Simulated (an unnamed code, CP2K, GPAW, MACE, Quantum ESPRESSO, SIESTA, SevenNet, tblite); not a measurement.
# SIESTA on liquid K2CO3 at 1100 K (108 atoms): settings against a plane-wave reference

Wanted: SIESTA inputs and outputs for liquid K2CO3 at 1100 K (108 atoms), checked against a plane-wave reference.

Program: SIESTA 5.4.2. Level of theory: the method is named at each step. Results are calculated unless marked as measured.

### Step 1. The starting structure

The cell holds 108 atoms: 18 C, 54 O and 36 K. Cell: a = 12.892 Å, b = 12.892 Å, c = 12.892 Å, α = 90.0°, β = 90.0°, γ = 90.0°. 36 K+, 18 CO3 2- placed at random, at 1.93 g/cm³; overlaps pushed apart, then 10 ps at 1500 K with harmonic planar carbonate ions with charges +1 on C and -1 on O; Joung-Cheatham ions (J. Phys. Chem. B 112, 9020 (2008)); charges of ions scaled by 0.8. Snapshot after 20 ps at 1100 K and fixed volume. The starting density is a measured one. Then every atom was moved at random, 0.03 Å r.m.s. a Cartesian component.

The yardstick, on the same geometry:

- method: Kohn-Sham DFT, PBE, PAW, plane waves (unnamed code); cutoff 420 eV, Γ point, fermi-dirac smearing of 0.05 eV; PAW set soft_2
- r.m.s. force component: 2.956 eV/Å
- longest force: 14.58 eV/Å
- pressure: 6.808 GPa
- gap (highest filled to lowest empty level): 0.9416 eV
- SCF cycles: 11
- time: 43 s on 4 threads of Arm Neoverse V1, shared host
- CPU time: 2.8 min

### Step 2. PBE, DZP, shift 0.01 Ry, mesh 500 Ry

Method: Kohn-Sham DFT, PBE, PseudoDojo 0.4.1 norm-conserving pseudopotentials (converted to PSML), numerical atomic orbitals (DZP), diagonalisation.

The .psml files are PseudoDojo norm-conserving potentials that we converted to this format, checked against plane waves on the same files for H, C, O, Si, Ge and Ca alone.

Contents of input.fdf:

```
SystemLabel cell
NumberOfAtoms 108
NumberOfSpecies 3
%block ChemicalSpeciesLabel
  1 6 C
  2 8 O
  3 19 K
%endblock ChemicalSpeciesLabel
LatticeConstant 1.0 Ang
%block LatticeVectors
  12.89176 0.00000 0.00000
  0.00000 12.89176 0.00000
  0.00000 0.00000 12.89176
%endblock LatticeVectors
PAO.BasisSize DZP
PAO.EnergyShift 0.01 Ry
XC.Functional GGA
XC.Authors PBE
MeshCutoff 500 Ry
%block kgrid_Monkhorst_Pack
  1 0 0 0.0
  0 1 0 0.0
  0 0 1 0.0
%endblock kgrid_Monkhorst_Pack
SolutionMethod diagon
OccupationFunction FD
ElectronicTemperature 580 K
SCF.Mixer.Method Pulay
SCF.Mixer.Weight 0.15
SCF.Mixer.History 8
SCF.Mix Hamiltonian
MaxSCFIterations 300
SCF.DM.Tolerance 1e-04
SCF.H.Tolerance 1.0e-3 eV
WriteForces T
Write.HirshfeldPop T
Write.VoronoiPop T
Write.DM F
Write.H F
XML.Write F
AtomicCoordinatesFormat Fractional
%block AtomicCoordinatesAndAtomicSpecies
  0.24978 0.38858 0.67045 1
  0.16051 0.37626 0.71336 2
  0.31426 0.32084 0.66554 2
  0.27538 0.48849 0.65763 2
  0.91053 0.59755 0.98354 1
  0.90891 0.68140 0.01528 2
  0.84200 0.56502 0.92596 2
  0.99262 0.54126 0.01235 2
  0.84310 0.16171 0.19160 1
  0.88555 0.24649 0.17575 2
  0.76469 0.15022 0.15061 2
  0.86820 0.08803 0.27072 2
  0.78812 0.10336 0.62075 1
  0.69435 0.13126 0.62569 2
  0.82471 0.03288 0.67746 2
  0.85179 0.16013 0.56740 2
  0.99208 0.05962 0.89052 1
  0.00263 0.15771 0.88221 2
  0.91272 0.02739 0.91043 2
  0.07594 0.01742 0.91051 2
  0.29865 0.95632 0.64086 1
  0.25611 0.87454 0.63571 2
  0.40667 0.95727 0.62204 2
  0.25718 0.02975 0.67917 2
  0.25129 0.95657 0.26241 1
  0.21805 0.00012 0.18165 2
  0.19466 0.88664 0.29203 2
  0.33598 0.98738 0.29265 2
  0.63619 0.38370 0.86879 1
  0.60196 0.47378 0.84848 2
  0.72876 0.36244 0.90486 2
  0.57555 0.30264 0.83410 2
  0.22393 0.32809 0.99957 1
  0.23313 0.23567 0.01972 2
  0.18055 0.39118 0.07525 2
  0.25522 0.37533 0.92649 2
  0.56044 0.98876 0.97685 1
  0.61315 0.91809 0.93688 2
  0.51350 0.03462 0.91060 2
  0.55242 0.00650 0.07489 2
  0.22475 0.29613 0.40144 1
  0.19206 0.21823 0.43654 2
  0.31885 0.31797 0.42155 2
  0.16763 0.36250 0.37224 2
  0.52768 0.34032 0.29189 1
  0.56960 0.41992 0.25271 2
  0.54845 0.30856 0.38103 2
  0.46957 0.28703 0.23657 2
  0.69178 0.82211 0.29474 1
  0.66304 0.74577 0.23655 2
  0.62689 0.88281 0.31181 2
  0.79627 0.82388 0.30259 2
  0.59633 0.70673 0.63113 1
  0.53295 0.76337 0.59291 2
  0.66582 0.74111 0.69711 2
  0.60116 0.60495 0.61388 2
[... 48 atom lines left out ...]
  0.53691 0.58677 0.38309 3
  0.27388 0.19001 0.20269 3
  0.73211 0.38293 0.10762 3
  0.22259 0.18494 0.79776 3
%endblock AtomicCoordinatesAndAtomicSpecies
```

Launch:

```bash
OMP_NUM_THREADS=1 mpirun -np 2 siesta < input.fdf > output.txt
```

The log of the run:

```text
Version         : 5.4.2
reinit: System Name:
reinit: System Label: cell
initatom: Reading input for the pseudopotentials and atomic orbitals ----------
Species number:   1 Atomic number:    6 Label: C
Species number:   2 Atomic number:    8 Label: O
Species number:   3 Atomic number:   19 Label: K
Ground state valence configuration (from tables):   2s02  2p02  3d00  4f00
Ground state valence configuration (from tables):   2s02  2p04  3d00  4f00
Ground state valence configuration (from tables):   4s01  4p00  3d00  4f00
---- Processing specs for species: C
GGA--PBE XC_GGA_X_PBE--XC_GGA_C_PBE pb
---- Processing specs for species: O
GGA--PBE XC_GGA_X_PBE--XC_GGA_C_PBE pb
---- Processing specs for species: K
GGA--PBE XC_GGA_X_PBE--XC_GGA_C_PBE pb
Semicore shell(s) with  8 electrons included in the valence for K
Semicore shell(s): 3s 3p
Fallback to non-perturbative polarization scheme for K
Please see the manual if this is not desired in principle
C pseudopotential only contains V_ls up to l=1 -- lmxkb reset.
O pseudopotential only contains V_ls up to l=2 -- lmxkb reset.
Using PAO.SplitTailNorm
%block ChemicalSpeciesLabel
    1    6 C                       # Species index, atomic number, species label
    2    8 O                       # Species index, atomic number, species label
    3   19 K                       # Species index, atomic number, species label
%endblock ChemicalSpeciesLabel
%block PAO.Basis                 # Define Basis set
C                     2                    # Species label, number of l-shells
 n=2   0   2                         # n, l, Nzeta
   4.484      3.048
   1.000      1.000
 n=2   1   2 P   1                   # n, l, Nzeta, Polarization, NzetaPol
   5.436      3.692
[...]
O                     2                    # Species label, number of l-shells
 n=2   0   2                         # n, l, Nzeta
[...]
n=2   1   2 P   1                   # n, l, Nzeta, Polarization, NzetaPol
[...]
K                     4                    # Species label, number of l-shells
 n=3   0   1                         # n, l, Nzeta
   3.476
   1.000
 n=4   0   2                         # n, l, Nzeta
  10.012      7.726
   1.000      1.000
 n=3   1   1                         # n, l, Nzeta
   4.065
   1.000
 n=4   1   1                         # n, l, Nzeta
  10.012
   1.000
%endblock PAO.Basis
coor:   Atomic-coordinates input format  =     Fractional
siesta: System type = bulk
initatomlists: Number of atoms, orbitals, and projectors:    108  1260  1494
siesta: ******************** Simulation parameters ****************************
Total number of electrons:   720.000000
Total ionic charge:   720.000000
 Kpoints in:            1 . Kpoints trimmed:            1
siesta: k-grid: Number of k-points = 1
siesta: k-points from Monkhorst-Pack grid
siesta: k-cutoff (effective) =     6.446 Ang
siesta: k-point supercell and displacements
siesta: k-grid:     1     0     0      0.000
siesta: k-grid:     0     1     0      0.000
siesta: k-grid:     0     0     1      0.000
                     ====================================
                        Single-point calculation
                     ====================================
outcell: Unit cell vectors (Ang):
       12.891760    0.000000    0.000000
        0.000000   12.891760    0.000000
        0.000000    0.000000   12.891760
outcell: Cell vector modules (Ang)   :   12.891760   12.891760   12.891760
outcell: Cell angles (23,13,12) (deg):     90.0000     90.0000     90.0000
outcell: Cell volume (Ang**3)        :   2142.5780
Gamma-point calculation with multiply-connected orbital pairs
Gamma-point calculation with multiply-connected orbital pairs
Folding of H and S implicitly performed
Folding of H and S implicitly performed
new_DM -- step:     1
Initializing Density Matrix...
Attempting to read DM from file... Failed...
DM filled with atomic data:
InitMesh: MESH = 180 x 180 x 180 = 5832000
InitMesh: Mesh cutoff (required, used) =   500.000   538.794 Ry
stepf: Fermi-Dirac step function
        iscf     Eharris(eV)        E_KS(eV)     FreeEng(eV)     dDmax    Ef(eV) dHmax(eV)
   scf:    1   -56354.156060   -56594.323017   -56594.323017  1.595782 -4.654486 11.628440
   scf:    2   -56673.570075   -56637.030980   -56637.030980  0.130222 -5.135898  7.791148
   scf:    3   -56667.012058   -56664.520916   -56664.531572  0.311767 -3.775651  1.642114
[...]
scf:   15   -56666.515212   -56666.515161   -56666.540644  0.000064 -3.706570  0.001031
   scf:   16   -56666.515112   -56666.515137   -56666.540644  0.000029 -3.706465  0.000278
SCF Convergence by DM+H criterion
max |DM_out - DM_in|         :     0.0000293546
max |H_out - H_in|      (eV) :     0.0002777406
SCF cycle converged after 16 iterations
Using DM_out to compute the final energy and forces
siesta: E_KS(eV) =           -56666.5151
siesta: E_KS - E_eggbox =    -56666.5151
siesta: Atomic forces (eV/Ang):
     1   -1.622229    4.875603    2.048494
     2   -2.832607   -1.329481   -0.085223
     3    4.047522   -4.368712   -0.959743
[...]
107   -0.529404   -0.377343    0.202307
   108   -0.523481    0.741835   -0.021764
----------------------------------------
   Tot    0.006150   -0.008615   -0.002864
----------------------------------------
   Max   14.283196
   Res    3.366482    sqrt( Sum f_i^2 / 3N )
----------------------------------------
   Max   14.283196    constrained
Stress tensor Voigt[x,y,z,yz,xz,xy] (kbar):      -89.69     -112.16      -44.51       15.03       -2.73       -3.18
(Free)E + p*V (eV/cell)   -56556.7260
Target enthalpy (eV/cell)   -56666.5406
siesta: Program's energy decomposition (eV):
siesta: Ebs     =    -12300.911060
siesta: Eions   =     96082.282293
siesta: Ena     =     23837.223064
siesta: Ekin    =     28704.043320
siesta: Enl     =       128.989314
siesta: DEna    =       261.004501
siesta: DUscf   =        47.813194
siesta: Ex      =    -12655.095630
siesta: Ec      =      -908.210606
siesta: Exc     =    -13563.306237
siesta: Eharris =    -56666.515112
siesta: Etot    =    -56666.515137
siesta: FreeEng =    -56666.540644
siesta: Final energy (eV):
siesta:  Band Struct. =  -12300.911060
siesta:       Kinetic =   28704.043320
siesta:       Hartree =   21850.249294
siesta:         Exch. =  -12655.095630
siesta:         Corr. =    -908.210606
siesta:   Exch.-corr. =  -13563.306237
siesta:  Ion-electron =  -70764.436129
siesta:       Ion-ion =  -22893.065385
siesta:         Total =  -56666.515137
siesta:         Fermi =      -3.706465
siesta: Stress tensor (static) (eV/Ang**3):
siesta:    -0.055977   -0.001984   -0.001703
siesta:    -0.001984   -0.070004    0.009384
siesta:    -0.001703    0.009384   -0.027779
siesta: Cell volume =       2142.577972 Ang**3
siesta: Pressure (static):
siesta:                Solid            Molecule  Units
siesta:           0.00055822          0.00072165  Ry/Bohr**3
siesta:           0.05125353          0.06625923  eV/Ang**3
siesta:          82.11720740        106.15898294  kBar
    Orbital volume contribution        =          88.644360 eV
    (Free)E + p_basis*V_orbitals       =      -56577.896284 eV
    (Free)Eharris+ p_basis*V_orbitals  =      -56577.896260 eV
Hirshfeld Atomic Populations:
Atom #   charge [q] valence [e]  Species
     1     0.158320    3.841680  C
     2    -0.326645    6.326645  O
     3    -0.258682    6.258682  O
     4    -0.338596    6.338596  O
     5     0.131953    3.868047  C
[...]
9     0.121862    3.878138  C
[...]
73     0.441307    8.558693  K
    74     0.417313    8.582687  K
    75     0.418439    8.581561  K
[...]
--------------------
 Total     0.000006
Voronoi Atomic Populations:
Atom #   charge [q] valence [e]  Species
[...]
65     0.232217    3.767783  C
[...]
69     0.246364    3.753636  C
[...]
71    -0.315027    6.315027  O
    72    -0.349231    6.349231  O
[...]
107     0.377157    8.622843  K
   108     0.307349    8.692651  K
--------------------
 Total     0.000006
```

Hardware: 2 MPI ranks of Arm Neoverse V1, shared host.

Banners, paths, timers and routine set-up lines are dropped from the logs unmarked, and long logs keep their key lines alone; longer cuts are marked.

Against the reference:

```
r.m.s. force component                  : 3.366 eV/Å
r.m.s. difference of force components   : 467 meV/Å
longest difference of force vectors     : 1956 meV/Å
force difference over r.m.s. force      : 15.8 %
slope of forces against the reference's : 1.136
correlation of force components         : 0.9975
pressure                                : 8.212 GPa
pressure difference                     : 1.404 GPa
```

Length of the force difference by element (eV/Å):

| element | atoms | mean | most |
| --- | --- | --- | --- |
| C | 18 | 0.68 | 1.2 |
| K | 36 | 0.19 | 0.34 |
| O | 54 | 0.97 | 2.0 |

The surroundings of O58, which has 6 bonded neighbours where the commonest count for O is 4, nearest first, numbered as they follow in the input and with coordinates relative to it.

| atom | x | y | z | distance (Å) | bonds | Hirshfeld charge (e) | Fx | Fy | Fz (eV/Å) |
| --- | --- | --- | --- | --- | --- | --- | --- | --- | --- |
| O58 | 0.00 | 0.00 | 0.00 | 0.00 | 6 | -0.27 | 4.32 | 2.16 | -3.87 |
| C57 | -0.60 | -0.41 | 0.98 | 1.22 | 3 | 0.14 | 2.27 | -0.78 | 3.99 |
| O60 | -1.74 | -0.76 | 0.88 | 2.10 | 5 | -0.28 | -9.55 | -2.10 | -1.75 |
| O59 | -0.11 | -0.66 | 2.18 | 2.28 | 7 | -0.30 | 2.45 | 0.68 | 1.40 |
| K92 | 1.54 | 1.82 | -1.37 | 2.75 | 6 | 0.34 | 0.79 | 0.06 | 0.51 |
| K85 | 0.96 | 1.88 | 1.85 | 2.81 | 7 | 0.35 | -0.18 | 0.48 | 0.80 |
| K79 | -2.23 | 0.61 | -1.68 | 2.86 | 5 | 0.41 | 0.48 | 0.26 | 0.79 |
| K81 | -0.35 | -2.93 | -0.31 | 2.97 | 8 | 0.37 | 0.32 | -0.53 | 0.07 |
| K105 | 2.41 | -1.26 | 1.66 | 3.19 | 5 | 0.39 | 1.41 | 0.72 | -1.06 |

Forces lie 16 % from the reference's.

### Step 3. PBE, SZP, shift 0.01 Ry, mesh 500 Ry

Method: Kohn-Sham DFT, PBE, PseudoDojo 0.4.1 norm-conserving pseudopotentials (converted to PSML), numerical atomic orbitals (SZP), diagonalisation.

input.fdf: that of step 2 with these lines changed.

```diff
@@ -14,3 +14,3 @@
 %endblock LatticeVectors
-PAO.BasisSize DZP
+PAO.BasisSize SZP
 PAO.EnergyShift 0.01 Ry
```

The log of the run:

```text
Version         : 5.4.2
reinit: System Name:
reinit: System Label: cell
initatom: Reading input for the pseudopotentials and atomic orbitals ----------
Species number:   1 Atomic number:    6 Label: C
Species number:   2 Atomic number:    8 Label: O
Species number:   3 Atomic number:   19 Label: K
Ground state valence configuration (from tables):   2s02  2p02  3d00  4f00
Ground state valence configuration (from tables):   2s02  2p04  3d00  4f00
Ground state valence configuration (from tables):   4s01  4p00  3d00  4f00
---- Processing specs for species: C
[... lines left out ...]
        iscf     Eharris(eV)        E_KS(eV)     FreeEng(eV)     dDmax    Ef(eV) dHmax(eV)
[... lines left out ...]
SCF Convergence by DM+H criterion
[... lines left out ...]
SCF cycle converged after 16 iterations
[... lines left out ...]
   Max   18.129656
[... lines left out ...]
   Max   18.129656    constrained
Stress tensor Voigt[x,y,z,yz,xz,xy] (kbar):     -134.24     -156.04      -68.26       19.91       -3.89       -2.16
[... lines left out ...]
siesta: FreeEng =    -56613.076419
[... lines left out ...]
siesta:         Fermi =      -3.593181
[... lines left out ...]
siesta:    -0.002429    0.012425   -0.042605
siesta: Cell volume =       2142.577972 Ang**3
siesta: Pressure (static):
siesta:                Solid            Molecule  Units
siesta:           0.00081243          0.00100750  Ry/Bohr**3
siesta:           0.07459361          0.09250420  eV/Ang**3
siesta:         119.51214360        148.20807388  kBar
    Orbital volume contribution        =          73.276062 eV
    (Free)E + p_basis*V_orbitals       =      -56539.800356 eV
    (Free)Eharris+ p_basis*V_orbitals  =      -56539.800347 eV
Hirshfeld Atomic Populations:
Atom #   charge [q] valence [e]  Species
     1     0.158690    3.841310  C
     2    -0.321545    6.321545  O
     3    -0.261703    6.261703  O
     4    -0.332005    6.332005  O
     5     0.131813    3.868187  C
[...]
9     0.122304    3.877696  C
[...]
73     0.435682    8.564318  K
    74     0.412063    8.587937  K
    75     0.419009    8.580991  K
[...]
--------------------
 Total    -0.000001
Voronoi Atomic Populations:
Atom #   charge [q] valence [e]  Species
[...]
65     0.259952    3.740048  C
[...]
69     0.283232    3.716768  C
[...]
71    -0.326199    6.326199  O
    72    -0.352354    6.352354  O
[...]
107     0.376811    8.623189  K
   108     0.302219    8.697781  K
--------------------
 Total    -0.000002
```

Numbers from this run, and their distance from the reference:

```yaml
r_m_s_force_component: 4.368 eV/Å
r_m_s_difference_of_force_components: 1577 meV/Å
longest_difference_of_force_vectors: 6221 meV/Å
force_difference_over_r_m_s_force: 53.34 %
slope_of_forces_against_the_reference_s: 1.449
correlation_of_force_components: 0.9809
pressure: 11.95 GPa
pressure_difference: 5.143 GPa
```

This is a coarse setting, run to see what it loses.

Against the first run (16 %), the force difference from the reference is 53 %, with 936 basis functions against 1260: the smaller basis costs accuracy.

(Continued in part 2 of 2.)

[Also dropped from logs without a mark: logging warnings of Python, and SIESTA's first energy breakdown and zero terms.]

[Logs are printed without paths, hosts, clocks, repeated set-up lines and the standing remarks that a program may print on its own settings, such as how far it seeks lower states.]

[Hosts, paths, dates, database ids (printed as entryN), source tags and the programs' standing remarks are cut or masked in the printed files.]

[This study's Quantum ESPRESSO runs used version 7.5.]
